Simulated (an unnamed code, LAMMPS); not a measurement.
**Gaps and forces of glassy 68GeO2-32ZnO (mol %) (91 atoms) up the ladder of functionals**

Wanted: a ladder of functionals for glassy 68GeO2-32ZnO (mol %) (91 atoms) at one geometry.

Calculated with the unnamed code; Kohn-Sham DFT, PBE, PAW (set soft_2), plane waves.

Most raw output is cut from this account.

## 1. The starting structure

The cell holds 91 atoms: 23 Ge, 11 Zn and 57 O. Its edges and angles: a = 11.046 Å, b = 11.046 Å, c = 11.046 Å, α = 90.0°, β = 90.0°, γ = 90.0°. 91 atoms (23 Ge, 11 Zn, 57 O) placed at random at 4 g/cm³, melted at 4000 K for 10 ps at fixed volume with the Morse and Coulomb pair potential with partial charges (Pedone, Malavasi, Menziani, Cormack and Segre, J. Phys. Chem. B 110, 11780 (2006)). Quenched from 4000 K to 300 K at 50 K/ps and fixed volume, held 10 ps at zero pressure, then minimised at fixed cell.

What the set-up can't give: The quench rate of 50 K/ps far exceeds what a furnace or splat quench reaches, so expect more defects and frozen-in strain than in a real sample. The starting topology of bonds comes from the classical model, and needn't be the one that DFT or experiment would give. The Brillouin zone is sampled at Γ only, in a cell whose shortest periodic width is 11 Å.

## 2. How the cell was made

A classical potential makes the cell, at a small fraction of what the same run would cost in DFT.

This step: classical MD, Morse and Coulomb pair potential with partial charges (Pedone, Malavasi, Menziani, Cormack and Segre, J. Phys. Chem. B 110, 11780 (2006)) (LAMMPS 22 Jul 2025 - Update 4).

Contents of in.lmp:

```
# melt-quench of Ge23Zn11O57
units metal
atom_style charge
boundary p p p
region box block 0 11.1108 0 11.1108 0 11.1108
create_box 3 box
mass 1 72.6300   # Ge
mass 2 65.3800   # Zn
mass 3 15.9990   # O
create_atoms 1 random 23 646527 NULL overlap 1.5 maxtry 2000
create_atoms 2 random 11 646534 NULL overlap 1.5 maxtry 2000
create_atoms 3 random 57 646541 NULL overlap 1.5 maxtry 2000
pair_style hybrid/overlay pedone 5.5 coul/long 8.0
pair_coeff * * coul/long
pair_coeff 1 3 pedone 0.158118 2.294230 2.261313 5   # Ge-O
pair_coeff 2 3 pedone 0.001221 3.150679 2.851850 1   # Zn-O
pair_coeff 3 3 pedone 0.042395 1.379316 3.618701 22   # O-O
set type 1 charge 2.4
set type 2 charge 1.2
set type 3 charge -1.2
kspace_style pppm 1.0e-4
neigh_modify delay 0 every 1 check yes
thermo_style custom step time temp pe press density
thermo_modify norm yes
timestep 0.002
thermo 100
min_style cg
minimize 1e-4 1e-4 200 2000
reset_timestep 0
velocity all create 4000 646528 mom yes dist gaussian
fix lim all nve/limit 0.05
fix lan all langevin 4000 4000 0.2 646529 zero yes
thermo 500
run 1000 post no
# [... 10 lines left out ...]
thermo 1666
fix md all npt temp 300 300 0.2 iso 0 0 2
run 5000 post no
unfix md
thermo 100
min_style cg
minimize 0 1e-3 2000 20000
write_dump all custom glass.dump id type xs ys zs modify sort id
```

Started as:

```bash
$ lmp -in in.lmp -log none -nocite
```

## 3. Plane-wave single point

The first run fixes the reference, at a cutoff of 420 eV.

Contents of input.yaml:

```yaml
crystal:
  lattice:
    - [11.04645, 0.0, 0.0]
    - [0.0, 11.04645, 0.0]
    - [0.0, 0.0, 11.04645]
  atoms:
    - { symbol: Ge, position: [0.59686, 0.01404, 0.08646] }
    - { symbol: Ge, position: [0.5484, 0.54177, 0.29172] }
    - { symbol: Ge, position: [0.02715, 0.6737, 0.7933] }
    - { symbol: Ge, position: [0.33955, 0.97087, 0.46308] }
    - { symbol: Ge, position: [0.54077, 0.74296, 0.75778] }
    - { symbol: Ge, position: [0.37567, 0.4003, 0.09589] }
    - { symbol: Ge, position: [0.93304, 0.25959, 0.05586] }
    - { symbol: Ge, position: [0.88374, 0.86193, 0.4034] }
    - { symbol: Ge, position: [0.01311, 0.56976, 0.32313] }
    - { symbol: Ge, position: [0.81442, 0.06248, 0.88496] }
    - { symbol: Ge, position: [0.43545, 0.51533, 0.57534] }
    - { symbol: Ge, position: [0.10236, 0.49804, 0.03705] }
    - { symbol: Ge, position: [0.79116, 0.37508, 0.27981] }
    - { symbol: Ge, position: [0.53854, 0.23388, 0.65507] }
    - { symbol: Ge, position: [0.77345, 0.37706, 0.74154] }
    - { symbol: Ge, position: [0.72708, 0.75399, 0.16193] }
    - { symbol: Ge, position: [0.97231, 0.14375, 0.3519] }
    - { symbol: Ge, position: [0.26039, 0.18118, 0.27689] }
    - { symbol: Ge, position: [0.01957, 0.20673, 0.65364] }
    - { symbol: Ge, position: [0.76997, 0.62376, 0.90265] }
    - { symbol: Ge, position: [0.15848, 0.7973, 0.27962] }
    - { symbol: Ge, position: [0.31334, 0.97304, 0.05464] }
    - { symbol: Ge, position: [0.13454, 0.47301, 0.5839] }
    - { symbol: Zn, position: [0.63665, 0.83724, 0.4919] }
    - { symbol: Zn, position: [0.50734, 0.17907, 0.91064] }
    - { symbol: Zn, position: [0.782, 0.57091, 0.48851] }
    - { symbol: Zn, position: [0.82282, 0.84627, 0.68186] }
    - { symbol: Zn, position: [0.07555, 0.96321, 0.87402] }
    - { symbol: Zn, position: [0.6064, 0.06323, 0.39596] }
    - { symbol: Zn, position: [0.34378, 0.99276, 0.76875] }
    - { symbol: Zn, position: [0.09949, 0.92818, 0.63747] }
    - { symbol: Zn, position: [0.78635, 0.09002, 0.57133] }
    - { symbol: Zn, position: [0.34578, 0.66157, 0.12394] }
    - { symbol: Zn, position: [0.95846, 0.95437, 0.14109] }
    - { symbol: O, position: [0.95113, 0.86739, 0.55536] }
    - { symbol: O, position: [0.87004, 0.70231, 0.80467] }
    - { symbol: O, position: [0.45211, 0.14142, 0.74411] }
    - { symbol: O, position: [0.61067, 0.08123, 0.22237] }
    - { symbol: O, position: [0.95344, 0.14085, 0.15628] }
    - { symbol: O, position: [0.33787, 0.11484, 0.39636] }
    - { symbol: O, position: [0.62741, 0.67289, 0.86849] }
    - { symbol: O, position: [0.75631, 0.96824, 0.44392] }
    - { symbol: O, position: [0.48831, 0.92703, 0.45265] }
    - { symbol: O, position: [0.6503, 0.28162, 0.75858] }
    - { symbol: O, position: [0.45361, 0.51674, 0.17104] }
    - { symbol: O, position: [0.96834, 0.14374, 0.51862] }
    - { symbol: O, position: [0.05708, 0.57127, 0.67959] }
    - { symbol: O, position: [0.11739, 0.32495, 0.62959] }
    - { symbol: O, position: [0.854, 0.25177, 0.34786] }
    - { symbol: O, position: [0.05382, 0.3503, 0.02062] }
    - { symbol: O, position: [0.87581, 0.19921, 0.92662] }
    - { symbol: O, position: [0.07673, 0.49555, 0.44186] }
    - { symbol: O, position: [0.3192, 0.30803, 0.20854] }
    - { symbol: O, position: [0.97538, 0.9861, 0.34035] }
    - { symbol: O, position: [0.65033, 0.80496, 0.66434] }
    - { symbol: O, position: [0.78443, 0.73734, 0.45111] }
    - { symbol: O, position: [0.83521, 0.83384, 0.23817] }
    - { symbol: O, position: [0.23988, 0.88695, 0.37604] }
    - { symbol: O, position: [0.78873, 0.66358, 0.0507] }
    - { symbol: O, position: [0.04366, 0.53399, 0.17654] }
    - { symbol: O, position: [0.67952, 0.07109, 0.96476] }
    - { symbol: O, position: [0.11553, 0.20494, 0.3281] }
    - { symbol: O, position: [0.91303, 0.96387, 0.9573] }
    - { symbol: O, position: [0.2591, 0.49324, 0.04144] }
    - { symbol: O, position: [0.05878, 0.59498, 0.92462] }
    - { symbol: O, position: [0.49207, 0.55511, 0.43427] }
    - { symbol: O, position: [0.79873, 0.01987, 0.73773] }
    - { symbol: O, position: [0.62153, 0.16266, 0.54553] }
    - { symbol: O, position: [0.45383, 0.32241, 0.99332] }
    - { symbol: O, position: [0.6324, 0.66462, 0.24739] }
    - { symbol: O, position: [0.28174, 0.51411, 0.57949] }
    - { symbol: O, position: [0.10504, 0.85729, 0.14894] }
    - { symbol: O, position: [0.45585, 0.0432, 0.02781] }
    - { symbol: O, position: [0.23937, 0.99371, 0.92208] }
    - { symbol: O, position: [0.79354, 0.47639, 0.86027] }
    - { symbol: O, position: [0.89076, 0.28653, 0.6945] }
    - { symbol: O, position: [0.23843, 0.6665, 0.2614] }
    - { symbol: O, position: [0.64449, 0.86787, 0.09726] }
    [... 7 atom lines left out ...]
    - { symbol: O, position: [0.02689, 0.72565, 0.3485] }
    - { symbol: O, position: [0.64577, 0.42008, 0.29849] }
    - { symbol: O, position: [0.35562, 0.83297, 0.10206] }
    - { symbol: O, position: [0.83336, 0.3523, 0.13284] }
    - { symbol: O, position: [0.86486, 0.50573, 0.33928] }
    - { symbol: O, position: [0.08668, 0.81297, 0.77583] }
kpoints:
  mp_grid: { grid: [1, 1, 1] }
hamiltonian:
  xc: pbe
scf:
  occupations: { method: fixed }
output:
  forces: true
  stress: true
  populations: true
  dos:
    method: { smearing: { sigma: 0.08 } }
    de: 0.1
    projected: { site_lists: { Ge: [Ge], O: [O], Zn: [Zn] } }
  eigenvalues: true
  write_density: true
  write_potential: true
  volumetric_format: npy
```

Started as:

```bash
$ dft run input.yaml --threads 4 --pin off --max-ram 8192MiB --backend cpu --events-out ev --progress --plain --runs-dir out
```

Run time: 37 s. Hardware: 4 threads of Arm Neoverse V1, shared host; peak memory 2 GiB.

Numbers from this run:

| Property | Result |
| --- | --- |
| free energy | -167622.8263 eV |
| free energy per atom | -1842.0091 eV/atom |
| SCF cycles | 10 |
| pressure | 6.625 GPa |
| r.m.s. force component | 0.899 eV/Å |
| longest force | 2.797 eV/Å |
| Fermi energy | 4.471 eV |
| gap (highest filled to lowest empty level) | 1.378 eV |
| spilling of the projection | 0.005955 |

The r.m.s. force component of 0.90 eV/Å and the pressure of 6.6 GPa set the scale for the differences below.

## 4. Functional HSE06

HSE06 mixes in a quarter of exact exchange at short range, which counters self-interaction, at a higher cost.

This step: Kohn-Sham DFT, HSE06, PAW (set soft_2), plane waves (unnamed code).

Changes to input.yaml since step 3:

```diff
@@ -10,3 +10,3 @@
 hamiltonian:
-  xc: pbe
+  xc: hse06
 scf:
@@ -22,4 +22 @@
   eigenvalues: true
-  write_density: true
-  write_potential: true
-  volumetric_format: npy
```

It took 10 min on 4 threads; peak memory 4.9 GiB; 40 min of CPU time.

The program notes that the exchange threshold is loose for the stress and the SCF threshold is loose for the stress.

Forces differ from the reference by 200 meV/Å r.m.s., 22 % of their size; the pressure by -5.4 GPa and the gap by +1.7 eV. It took 10 min and 20 cycles; the reference's time can't be set against it, since the two runs asked for unlike analyses.

Read from the output:

* free energy: -167636.7508 eV
* free energy per atom: -1842.1621 eV/atom
* SCF cycles: 20
* pressure: 1.254 GPa
* r.m.s. force component: 0.7815 eV/Å
* longest force: 2.568 eV/Å
* Fermi energy: 3.317 eV
* gap (highest filled to lowest empty level): 3.073 eV
* spilling of the projection: 0.006033

Length of the force by element and coordination:

| element | coordination | atoms | mean length of the force (eV/Å) | spread | least | most |
| --- | --- | --- | --- | --- | --- | --- |
| Ge | all | 23 | 1.48 | 0.559 | 0.637 | 2.57 |
| Ge | 4 | 22 | 1.52 | 0.545 | 0.637 | 2.57 |
| Ge | 5 | 1 | 0.682 | 0 | 0.682 | 0.682 |
| O | all | 57 | 1.20 | 0.440 | 0.370 | 2.26 |
| O | 2 | 35 | 1.16 | 0.430 | 0.370 | 2.03 |
| O | 3 | 21 | 1.32 | 0.416 | 0.660 | 2.26 |
| O | 4 | 1 | 0.458 | 0 | 0.458 | 0.458 |
| Zn | all | 11 | 1.07 | 0.525 | 0.381 | 1.99 |
| Zn | 3 | 1 | 1.34 | 0 | 1.34 | 1.34 |
| Zn | 4 | 9 | 1.11 | 0.525 | 0.381 | 1.99 |
| Zn | 5 | 1 | 0.387 | 0 | 0.387 | 0.387 |

Löwdin charges by element and coordination (they lack the spilled electrons, 0.053 e an atom on average):

| element | coordination | atoms | mean charge (e) | spread | least | most |
| --- | --- | --- | --- | --- | --- | --- |
| Ge | all | 23 | 1.70 | 0.0451 | 1.57 | 1.77 |
| Ge | 4 | 22 | 1.71 | 0.0353 | 1.63 | 1.77 |
| Ge | 5 | 1 | 1.57 | 0 | 1.57 | 1.57 |
| O | all | 57 | -0.898 | 0.0999 | -1.13 | -0.765 |
| O | 2 | 35 | -0.855 | 0.0761 | -1.03 | -0.765 |
| O | 3 | 21 | -0.959 | 0.091 | -1.08 | -0.823 |
| O | 4 | 1 | -1.13 | 0 | -1.13 | -1.13 |
| Zn | all | 11 | 1.53 | 0.0141 | 1.51 | 1.56 |
| Zn | 3 | 1 | 1.52 | 0 | 1.52 | 1.52 |
| Zn | 4 | 9 | 1.53 | 0.0144 | 1.51 | 1.56 |
| Zn | 5 | 1 | 1.54 | 0 | 1.54 | 1.54 |

Density of states as counts of states in windows of 1 eV (from the Fermi level), total and the larger projections:

| from (eV) | to (eV) | total | O p | Zn d | Ge p |
| --- | --- | --- | --- | --- | --- |
| -10 | -9 | 11.8 | 7.0 | 0.5 | 0.7 |
| -9 | -8 | 13.5 | 8.0 | 1.4 | 1.1 |
| -8 | -7 | 45.3 | 14.6 | 26.1 | 2.7 |
| -7 | -6 | 88.0 | 22.4 | 59.0 | 5.1 |
| -6 | -5 | 33.7 | 17.8 | 10.5 | 2.9 |
| -5 | -4 | 40.6 | 29.6 | 4.6 | 3.1 |
| -4 | -3 | 58.7 | 50.5 | 2.6 | 2.6 |
| -3 | -2 | 71.9 | 66.3 | 2.1 | 1.2 |
| -2 | -1 | 53.3 | 49.8 | 1.7 | 0.6 |
| -1 | 0 | 22.4 | 21.0 | 0.6 | 0.3 |
| 0 | 1 | 0.4 | 0.4 | 0.0 | 0.0 |
| 1 | 2 | 0.0 | 0.0 | 0.0 | 0.0 |
| 2 | 3 | 0.6 | 0.0 | 0.0 | 0.0 |
| 3 | 4 | 1.4 | 0.1 | 0.0 | 0.0 |
| 4 | 5 | 4.7 | 0.7 | 0.0 | 0.6 |

The curve was stored every 0.100 eV, coarse against its broadening of 0.08 eV, so these counts are rough.

With fixed occupations the program's Fermi level is the highest filled level; weight inside the gap is the broadening of levels at its edges.

Between -26 and -10 eV lie 142 more states.

The stored curve holds about 582 of the 796 electrons; the rest, give or take the few that broadening carries across the Fermi level, lie in deeper levels below its range.

The levels nearest the highest filled one (over half full), pooled over k-points and spins:

| level less the highest filled one (eV) | occupation |
| --- | --- |
| -0.594 | 2 |
| -0.553 | 2 |
| -0.455 | 2 |
| -0.398 | 2 |
| -0.156 | 2 |
| 0 | 2 |
| 3.07 | 0 |
| 4.77 | 0 |
| 4.98 | 0 |
| 5.05 | 0 |
| 5.20 | 0 |
| 5.49 | 0 |

## 5. Functional r2SCAN (500 eV)

The meta-GGA r2SCAN uses the kinetic energy density as well as the density and its gradient. Besides, the cutoff goes from 420 to 500 eV.

This step: Kohn-Sham DFT, r2SCAN, PAW (set soft_2), plane waves (unnamed code).

Changes to input.yaml since step 4:

```diff
@@ -10,3 +10,3 @@
 hamiltonian:
-  xc: hse06
+  xc: r2scan
 scf:
```

Elapsed: 77 s, on 4 threads; peak memory 3.9 GiB; 4.9 min of CPU time.

Forces differ from the reference by 147 meV/Å r.m.s., 16 % of their size; the pressure by -5.6 GPa and the gap by +0.52 eV. It took 77 s and 10 cycles; the reference's time can't be set against it, since the two runs asked for unlike analyses.

## 6. Functional LDA

LDA has no gradient correction and tends to overbind.

This step: Kohn-Sham DFT, LDA, PAW (set soft_2), plane waves (unnamed code).

Changes to input.yaml since step 5:

```diff
@@ -10,3 +10,3 @@
 hamiltonian:
-  xc: r2scan
+  xc: lda
 scf:
```

Elapsed: 33 s, on 4 threads; peak memory 1.9 GiB.

Forces differ from the reference by 178 meV/Å r.m.s., 20 % of their size; the pressure by -8.5 GPa and the gap by -0.096 eV.

## 7. Functional PBE0

PBE0 mixes in a quarter of exact exchange at all ranges.

This step: Kohn-Sham DFT, PBE0, PAW (set soft_2), plane waves (unnamed code).

Changes to input.yaml since step 6:

```diff
@@ -10,3 +10,3 @@
 hamiltonian:
-  xc: lda
+  xc: pbe0
 scf:
```

Elapsed: 10 min, on 4 threads; peak memory 5 GiB.

Forces differ from the reference by 199 meV/Å r.m.s., 22 % of their size; the pressure by -5.5 GPa and the gap by +2.4 eV. It took 10 min and 20 cycles; the reference's time can't be set against it, since the two runs asked for unlike analyses.

## 8. Functional PBEsol

PBEsol restores the gradient expansion of exchange for slowly varying densities and usually gives shorter bonds in solids than PBE.

This step: Kohn-Sham DFT, PBEsol, PAW (set soft_2), plane waves (unnamed code).

Changes to input.yaml since step 7:

```diff
@@ -10,3 +10,3 @@
 hamiltonian:
-  xc: pbe0
+  xc: pbesol
 scf:
```

Wall time 33 s (4 threads); peak memory 2 GiB; 2.1 min of CPU time.

Forces differ from the reference by 82 meV/Å r.m.s., 9.1 % of their size; the pressure by -4.2 GPa and the gap by -0.048 eV.

## 9. Changed: scf.convergence.dr2_threshold = 1e-09 and scf.n_extra_bands = 16

Changed here: scf.convergence.dr2_threshold = 1e-09 and scf.n_extra_bands = 16.

This step: Kohn-Sham DFT, PBE, PAW (set soft_2), plane waves (unnamed code).

Changes to input.yaml since step 8:

```diff
@@ -10,5 +10,7 @@
 hamiltonian:
-  xc: pbesol
+  xc: pbe
 scf:
   occupations: { method: fixed }
+  n_extra_bands: 16
+  convergence: { dr2_threshold: 1.0e-09 }
 output:
@@ -16,3 +18,3 @@
   stress: true
-  populations: true
+  populations: intrinsic
   dos:
```

Wall time 32 s (4 threads); peak memory 2 GiB; 2 min of CPU time.

Forces differ from the reference by 0.008 meV/Å r.m.s., 8.0e-4 % of their size.

## 10. What each setting buys

Differences are against the plane-wave reference (Kohn-Sham DFT, PBE, PAW (set soft_2), plane waves), whose r.m.s. force component is 0.899 eV/Å. Energies are set beside the reference only for runs with its functional, potentials and electron count. Times are for 4 threads of Arm Neoverse V1, shared host. The reference's time includes grids, which some other runs skip.

| run | Δ force, r.m.s. (meV/Å) | share of r.m.s. force (%) | Δ energy (meV/atom) | Δ pressure (GPa) | Δ gap (eV) | cycles | time | host memory (GiB) |
| --- | --- | --- | --- | --- | --- | --- | --- | --- |
| reference | - | - | - | - | - | 10 | 37 s | 2.0 |
| functional HSE06 | 200 | 22.3 | - | -5.37 | 1.69 | 20 | 10 min | 4.9 |
| functional r2SCAN (500 eV) | 147 | 16.4 | - | -5.65 | 0.521 | 10 | 77 s | 3.9 |
| functional LDA | 178 | 19.8 | - | -8.55 | -0.096 | 11 | 33 s | 1.9 |
| functional PBE0 | 199 | 22.1 | - | -5.47 | 2.44 | 20 | 10 min | 5.0 |
| functional PBEsol | 81.8 | 9.10 | - | -4.17 | -0.0476 | 11 | 33 s | 2.0 |
| scf.convergence.dr2_threshold = 1e-09 and scf.n_extra_bands = 16 | 0.008 | 8.0e-4 | 0 | 0 | 0 | 13 | 32 s | 2.0 |

[end of part 1 of 2]

[Logs are printed without paths, hosts, clocks, repeated set-up lines and the standing remarks that a program may print on its own settings, such as how far it seeks lower states.]

[Hosts, paths, dates, database ids (printed as entryN), source tags and the programs' standing remarks are cut or masked in the printed files.]
